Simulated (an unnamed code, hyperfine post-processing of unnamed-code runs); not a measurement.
# Muon sites in In2O3

Aim: the sites at which an implanted muon comes to rest in In2O3, and what a muon-spin experiment would see there. The muon is a hydrogen atom in the runs.

Calculated with the unnamed code; DFT, PBE, plane-wave PAW, PAW set soft_2, spin-polarised where the cell is neutral, scalar-relativistic.

Report form: the programs' logs are mostly left out.

### 1. The starting structure

The cell holds 21 atoms: 8 In, 12 O and 1 H. Its edges and angles: a = 5.487 Å, b = 5.782 Å, c = 9.504 Å, α = 74.1°, β = 90.0°, γ = 61.7°. It derives from In2O3. Nearest the centre at fractional (0.007, 0.004, -0.004): H21 at 0.00 Å, In2 at 2.05 Å, In5 at 2.09 Å, O18 at 2.23 Å, O13 at 2.25 Å, O15 at 2.27 Å, O10 at 2.30 Å, O20 at 2.32 Å. The cell carries charge +1.

### 2. Start at (0.007, 0.004, -0.004), cell charge +1

The muon is put into a void, 2.05 Å from the nearest atom. The cell has one electron fewer, as for a bare positive muon.

Input file input.yaml:

```yaml
crystal:
  lattice:
    - [2.7435, 4.75188139, 0.0]
    - [0.0, 3.16792093, -4.83666667]
    - [-8.2305, 4.75188139, 0.0]
  atoms:
    - { symbol: In, position: [0.285965, 0.42807, 0.428655] }
    - { symbol: In, position: [0.785965, 0.42807, 0.928655] }
    - { symbol: In, position: [0.964035, 0.07193, 0.321345] }
    - { symbol: In, position: [0.464035, 0.07193, 0.821345] }
    - { symbol: In, position: [0.214035, 0.57193, 0.071345] }
    - { symbol: In, position: [0.714035, 0.57193, 0.571345] }
    - { symbol: In, position: [0.535965, 0.92807, 0.178655] }
    - { symbol: In, position: [0.035965, 0.92807, 0.678655] }
    - { symbol: O, position: [0.423, 0.75, 0.375] }
    - { symbol: O, position: [0.923, 0.75, 0.875] }
    - { symbol: O, position: [0.976, 0.75, 0.226] }
    - { symbol: O, position: [0.476, 0.75, 0.726] }
    - { symbol: O, position: [0.476, 0.75, 0.024] }
    - { symbol: O, position: [0.976, 0.75, 0.524] }
    - { symbol: O, position: [0.077, 0.25, 0.125] }
    - { symbol: O, position: [0.577, 0.25, 0.625] }
    - { symbol: O, position: [0.524, 0.25, 0.274] }
    - { symbol: O, position: [0.024, 0.25, 0.774] }
    - { symbol: O, position: [0.024, 0.25, 0.476] }
    - { symbol: O, position: [0.524, 0.25, 0.976] }
    - { symbol: H, position: [0.00722, 0.00414, -0.00367] }
total_charge: 1
kpoints:
  mp_grid: { grid: [2, 2, 1] }
scf:
  lower_state_search: "off"
  occupations: { method: fermi_dirac, width: 0.02 }
hamiltonian:
  xc: pbe
output:
  efg:
    contact_densities: true
    quadrupole_moments_barn: { In: 0.772, O: -0.02558 }
  forces: true
# [... lines on directions and stored grids left out ...]
relax:
  f_tol: 0.03
  max_steps: 35
```

Run with:

```
> dft run input.yaml --threads 4 --pin off --max-ram 8192MiB --backend cpu --events-out ev --progress --plain --runs-dir out
```

Elapsed: 33 s, on 4 threads of Arm Neoverse V1, shared host; peak memory 0.77 GiB.

Step by step:

```csv
step,energy less that of the first step (eV),largest force component (eV/Å)
1,0.0000,1.1478
2,-0.4242,0.8992
3,-0.7567,1.5358
4,-1.2567,1.9129
5,-1.9570,1.8451
6,-2.7504,1.3281
7,-3.2297,2.3921
8,-3.5147,0.4596
9,-3.5488,0.2016
10,-3.5635,0.0816
11,-3.5663,0.0458
12,-3.5666,0.0348
13,-3.5669,0.0323
14,-3.5670,0.0026
```

The atoms that moved most (Å):

```csv
atom,dx,dy,dz,length
H21,0.916,0.732,0.275,1.204
O13,-0.179,-0.209,-0.162,0.319
In5,-0.153,-0.150,0.071,0.225
O18,-0.112,0.054,0.154,0.197
In4,0.133,0.038,-0.131,0.191
O15,-0.081,-0.122,-0.023,0.148
O10,-0.093,-0.073,-0.031,0.122
O16,0.096,0.039,-0.026,0.107
```

The relaxed structure:

```
In O H
1.0
     2.74350    4.75188    0.00000
     0.00000    3.16792   -4.83667
    -8.23050    4.75188    0.00000
In O H
8 12 1
Direct
  0.27850 0.43103 0.42857
  0.76501 0.43558 0.92506
  0.95249 0.07320 0.32782
  0.46851 0.09909 0.80672
  0.18381 0.55734 0.07983
  0.70922 0.57658 0.56772
  0.52350 0.93598 0.18415
  0.04204 0.92038 0.68264
  0.40741 0.75505 0.37478
  0.89986 0.75638 0.87853
  0.95823 0.75158 0.23062
  0.48034 0.75057 0.72766
  0.40995 0.78352 0.02376
  0.97895 0.74188 0.53048
  0.04796 0.25476 0.12516
  0.58934 0.25529 0.61742
  0.51198 0.25498 0.27302
  0.03814 0.21822 0.79231
  0.02478 0.24701 0.48243
  0.50264 0.25833 0.97687
  0.23457 0.94738 0.96080
```

Nearest to the muon at the end: O 1.00 Å, O 1.79 Å, In 2.22 Å, In 2.38 Å, O 2.54 Å, In 2.62 Å. The second moment of the nuclear dipoles gives a zero-field width Δ of 0.340 μs⁻¹.

### 3. Start at (0.007, 0.004, -0.004), neutral cell

The muon is put into a void, 2.05 Å from the nearest atom. The cell keeps the electron, as for muonium.

input.yaml: that of step 2 with these lines changed.

```diff
@@ -26,4 +26,5 @@
     - { symbol: O, position: [0.524, 0.25, 0.976] }
-    - { symbol: H, position: [0.00722, 0.00414, -0.00367] }
-total_charge: 1
+    - { symbol: H, position: [0.00722, 0.00414, -0.00367], spin: 0.8 }
+magnetization:
+  spin_polarized: true
 kpoints:
```

Wall time 75 s (4 threads); peak memory 0.85 GiB; 4.8 min of CPU time.

Step by step:

```csv
step,energy less that of the first step (eV),largest force component (eV/Å)
1,0.0000,0.4753
2,-0.0457,0.1908
3,-0.0815,0.1945
4,-0.1427,0.2650
5,-0.2200,0.2562
6,-0.2866,0.3153
7,-0.4518,0.6190
8,-0.9808,1.8980
9,-0.7066,8.1128
10,-1.4080,0.9127
11,-1.4617,0.3559
12,-1.4791,0.2913
13,-1.4948,0.0470
14,-1.4959,0.0206
```

Relaxation step 9 was tried and not accepted.

The atoms that moved most (Å):

```csv
atom,dx,dy,dz,length
H21,0.930,0.738,0.265,1.216
O13,-0.196,-0.227,-0.158,0.339
In4,0.155,0.042,-0.181,0.242
In5,-0.165,-0.162,0.062,0.240
O18,-0.115,0.035,0.153,0.194
O16,0.156,0.043,-0.003,0.162
O15,-0.095,-0.124,-0.025,0.158
O10,-0.101,-0.084,-0.028,0.135
```

The relaxed structure:

```xyz
21
Lattice="2.7435 4.7519 0.0000 0.0000 3.1679 -4.8367 -8.2305 4.7519 0.0000" Properties=species:S:1:pos:R:3 pbc="T T T"
In   -2.7559    4.7305   -2.0789
In   -5.5244    9.3966   -2.0994
In   -0.0975    6.3220   -0.3660
In   -5.3318    6.3774   -0.5284
In   -0.1650    3.0055   -2.7039
In   -2.7214    7.9048   -2.7753
In   -0.0801    6.3215   -4.5329
In   -5.5107    6.3710   -4.4316
O    -1.9701    6.1204   -3.6546
O    -4.7707   10.8355   -3.6552
O     0.7162    8.0353   -3.6360
O    -4.6538    8.1145   -3.6293
O     0.9126    4.5246   -3.7854
O    -1.6748    9.5327   -3.5804
O    -0.9124    1.6281   -1.2337
O    -3.4053    6.5468   -1.2118
O    -0.8387    4.5373   -1.2391
O    -6.4191    4.6190   -1.0559
O    -3.9016    3.2138   -1.1841
O    -6.6957    7.8414   -1.2493
H     0.9800    0.7680    0.2448
```

Nearest to the muon at the end: O 1.00 Å, O 1.79 Å, In 2.24 Å, In 2.40 Å, O 2.55 Å, In 2.61 Å. The cell's moment is 0.00 μB: the start moment was lost and the run ended unpolarised, so it gives no muonium coupling; whether a polarised solution lies lower at this site wasn't tested.

### 4. Start at (0.283, 0.740, 0.322), cell charge +1

The muon is put 0.95 Å from its nearest atom, a rough guess at a bonding site. The cell has one electron fewer, as for a bare positive muon.

input.yaml: that of step 3 with these lines changed.

```diff
@@ -26,5 +26,4 @@
     - { symbol: O, position: [0.524, 0.25, 0.976] }
-    - { symbol: H, position: [0.00722, 0.00414, -0.00367], spin: 0.8 }
-magnetization:
-  spin_polarized: true
+    - { symbol: H, position: [0.28278, 0.73966, 0.32219] }
+total_charge: 1
 kpoints:
@@ -41,3 +40,2 @@
   forces: true
-# [... lines on directions and stored grids left out ...]
 relax:
```

It took 22 s on 4 threads; peak memory 0.76 GiB; 78 s of CPU time.

The steps of the relaxation:

```csv
step,energy less that of the first step (eV),largest force component (eV/Å)
1,0.0000,3.8570
2,-1.3899,0.7386
3,-1.5143,0.3336
4,-1.5822,0.4737
5,-1.6808,1.1619
6,-1.8014,1.0880
7,-1.9502,0.6990
8,-2.0395,0.2930
9,-2.0537,0.0488
10,-2.0541,0.0563
11,-2.0547,0.0138
```

The atoms that moved most (Å):

```csv
atom,dx,dy,dz,length
H21,0.668,0.699,0.822,1.270
In7,0.085,-0.011,-0.221,0.237
In1,-0.150,-0.154,0.094,0.234
O9,0.165,0.029,0.097,0.194
O17,-0.048,0.030,-0.168,0.177
O20,-0.013,-0.053,-0.160,0.169
O19,-0.063,-0.128,0.077,0.162
In5,-0.034,-0.012,-0.155,0.159
```

Final coordinates:

```cif
data_structure
_symmetry_space_group_name_H-M 'P 1'
_symmetry_Int_Tables_number 1
_cell_length_a 5.4870
_cell_length_b 5.7818
_cell_length_c 9.5038
_cell_angle_alpha 74.100
_cell_angle_beta 90.000
_cell_angle_gamma 61.673
_cell_volume 252.22
loop_
_atom_site_label
_atom_site_type_symbol
_atom_site_fract_x
_atom_site_fract_y
_atom_site_fract_z
_atom_site_occupancy
In1 In 0.25781 0.40859 0.43745 1
In2 In 0.77640 0.44182 0.93222 1
In3 In 0.95105 0.06712 0.31961 1
In4 In 0.44603 0.08801 0.81806 1
In5 In 0.19297 0.60393 0.06846 1
In6 In 0.70795 0.56475 0.58260 1
In7 In 0.51906 0.97385 0.16272 1
In8 In 0.02605 0.92102 0.68154 1
O9 O 0.45258 0.72994 0.36480 1
O10 O 0.89967 0.76449 0.87651 1
O11 O 0.96028 0.76003 0.22988 1
O12 O 0.46184 0.76417 0.72413 1
O13 O 0.46431 0.76820 0.02383 1
O14 O 0.97266 0.74123 0.52318 1
O15 O 0.06948 0.26292 0.13143 1
O16 O 0.56612 0.25650 0.62126 1
O17 O 0.50701 0.28470 0.27411 1
O18 O 0.00848 0.25161 0.77741 1
O19 O 0.00603 0.23406 0.47773 1
O20 O 0.49799 0.28309 0.96889 1
H21 H 0.53902 0.56962 0.32639 1
```

Nearest to the muon at the end: O 0.99 Å, O 1.93 Å, In 2.28 Å, In 2.38 Å, O 2.48 Å, In 2.59 Å. The second moment of the nuclear dipoles gives a zero-field width Δ of 0.330 μs⁻¹.

### 5. Start at (0.539, 0.570, 0.326), neutral cell

The electron is added to the relaxed positive state, to see whether it binds there.

Input file input.yaml:

```yaml
crystal:
  lattice:
    - [2.7435, 4.75188139, 0.0]
    - [0.0, 3.16792093, -4.83666667]
    - [-8.2305, 4.75188139, 0.0]
  atoms:
    - { symbol: In, position: [0.2578075702, 0.4085900354, 0.4374499986] }
    - { symbol: In, position: [0.7764008427, 0.4418241288, 0.9322195428] }
    - { symbol: In, position: [0.951048319, 0.067123343, 0.3196079871] }
    - { symbol: In, position: [0.4460276367, 0.0880107176, 0.8180550616] }
    - { symbol: In, position: [0.1929733683, 0.6039336826, 0.0684573922] }
    - { symbol: In, position: [0.7079472485, 0.5647473035, 0.5826041471] }
    - { symbol: In, position: [0.5190603895, 0.9738453253, 0.1627182368] }
    - { symbol: In, position: [0.0260533218, 0.9210220163, 0.681535225] }
    - { symbol: O, position: [0.4525807874, 0.7299398101, 0.3647959673] }
    - { symbol: O, position: [0.8996659166, 0.7644940317, 0.8765142547] }
    - { symbol: O, position: [0.9602750312, 0.760032132, 0.2298776049] }
    - { symbol: O, position: [0.4618351313, 0.7641653028, 0.7241313099] }
    - { symbol: O, position: [0.464310743, 0.7681996831, 0.0238261146] }
    - { symbol: O, position: [0.9726634159, 0.7412301091, 0.5231804687] }
    - { symbol: O, position: [0.0694750999, 0.2629201937, 0.1314331988] }
    - { symbol: O, position: [0.5661169035, 0.2564998612, 0.6212592102] }
    - { symbol: O, position: [0.5070137992, 0.2846958365, 0.2741119695] }
    - { symbol: O, position: [0.0084815135, 0.2516127279, 0.7774083705] }
    - { symbol: O, position: [0.0060344684, 0.2340590633, 0.477726441] }
    - { symbol: O, position: [0.4979872994, 0.2830929394, 0.9688854295] }
    - { symbol: H, position: [0.5390211939, 0.5696217568, 0.3263920694], spin: 0.8 }
magnetization:
  spin_polarized: true
kpoints:
  mp_grid: { grid: [2, 2, 1] }
scf:
  lower_state_search: "off"
  occupations: { method: fermi_dirac, width: 0.02 }
hamiltonian:
  xc: pbe
output:
  efg:
    contact_densities: true
    quadrupole_moments_barn: { In: 0.772, O: -0.02558 }
  forces: true
# [... lines on directions and stored grids left out ...]
relax:
  f_tol: 0.03
  max_steps: 35
```

Elapsed: 33 s, on 4 threads; peak memory 0.85 GiB; 2.1 min of CPU time.

Step by step:

```csv
step,energy less that of the first step (eV),largest force component (eV/Å)
1,0.0000,0.2167
2,-0.0179,0.1021
3,-0.0216,0.0612
4,-0.0230,0.0474
5,-0.0236,0.0221
```

The atoms that moved most (Å):

```csv
atom,dx,dy,dz,length
In1,0.001,-0.019,0.055,0.058
O19,-0.039,-0.031,-0.005,0.050
O17,0.039,0.004,-0.007,0.040
O9,0.017,0.012,-0.014,0.026
In4,0.000,-0.010,-0.020,0.022
O20,0.007,-0.012,-0.016,0.021
H21,-0.018,0.006,0.006,0.020
O18,-0.015,-0.010,0.005,0.019
```

Final coordinates:

```xyz
21
Lattice="2.7435 4.7519 0.0000 0.0000 3.1679 -4.8367 -8.2305 4.7519 0.0000" Properties=species:S:1:pos:R:3 pbc="T T T"
In   -2.8918    4.5794   -1.9212
In   -5.5507    9.5279   -2.1292
In   -0.0127    6.2574   -0.3150
In   -5.5097    6.2760   -0.4452
In   -0.0284    3.1613   -2.9271
In   -2.8568    7.9231   -2.7373
In    0.0960    6.3347   -4.7166
In   -5.5433    6.2728   -4.4507
O    -1.7434    6.2089   -3.5448
O    -4.7533   10.8591   -3.7023
O     0.7477    8.0578   -3.6659
O    -4.6982    8.0578   -3.7016
O     1.0840    4.7575   -3.7265
O    -1.6392    9.4618   -3.5723
O    -0.8824    1.8038   -1.2734
O    -3.5665    6.4686   -1.2465
O    -0.8258    4.6179   -1.3841
O    -6.3904    4.5215   -1.2121
O    -3.9549    3.0094   -1.1374
O    -6.6007    7.8556   -1.3857
H    -1.2256    5.9224   -2.7492
```

Nearest to the muon at the end: O 0.99 Å, O 1.93 Å, In 2.29 Å, In 2.41 Å, O 2.45 Å, In 2.58 Å. The cell's moment is 0.00 μB: the start moment was lost and the run ended unpolarised, so it gives no muonium coupling; whether a polarised solution lies lower at this site wasn't tested.

### 6. The sites together

```csv
start,cell charge,energy above the lowest of this charge (eV),nearest atoms (Å),A_iso (MHz),Δ (μs⁻¹)
1,+1,0.00,"O 1.00, O 1.79",-,0.340
1,0,0.00,"O 1.00, O 1.79",-,-
2,+1,0.00,"O 0.99, O 1.93",-,0.330
2,0,0.00,"O 0.99, O 1.93",-,-
```

### 7. Results

```yaml
lowest_site_found_positive_muon: O 1.00, O 1.79 Å; Δ 0.340 μs⁻¹
lowest_site_found_neutral_cell: O 1.00, O 1.79 Å; no coupling read
```

In words: The positive muon binds to one O at 1.00 Å. In zero field the polarisation of the positive muon would relax on a scale of 1/Δ = 2.9 μs. Only a few starting points were tried, so a lower site may exist. The muon is held at rest: its zero-point motion, several tenths of an eV, can reorder sites and changes contact couplings. A charged cell sits in a uniform background, and the muon's images lie only 5.5 Å apart, which can shift site energies by tenths of an eV. Semilocal functionals tend to spread the electron of a neutral centre too far.

[Logs are printed without paths, hosts, clocks, repeated set-up lines and the standing remarks that a program may print on its own settings, such as how far it seeks lower states.]

[Hosts, paths, dates, database ids (printed as entryN), source tags and the programs' standing remarks are cut or masked in the printed files.]
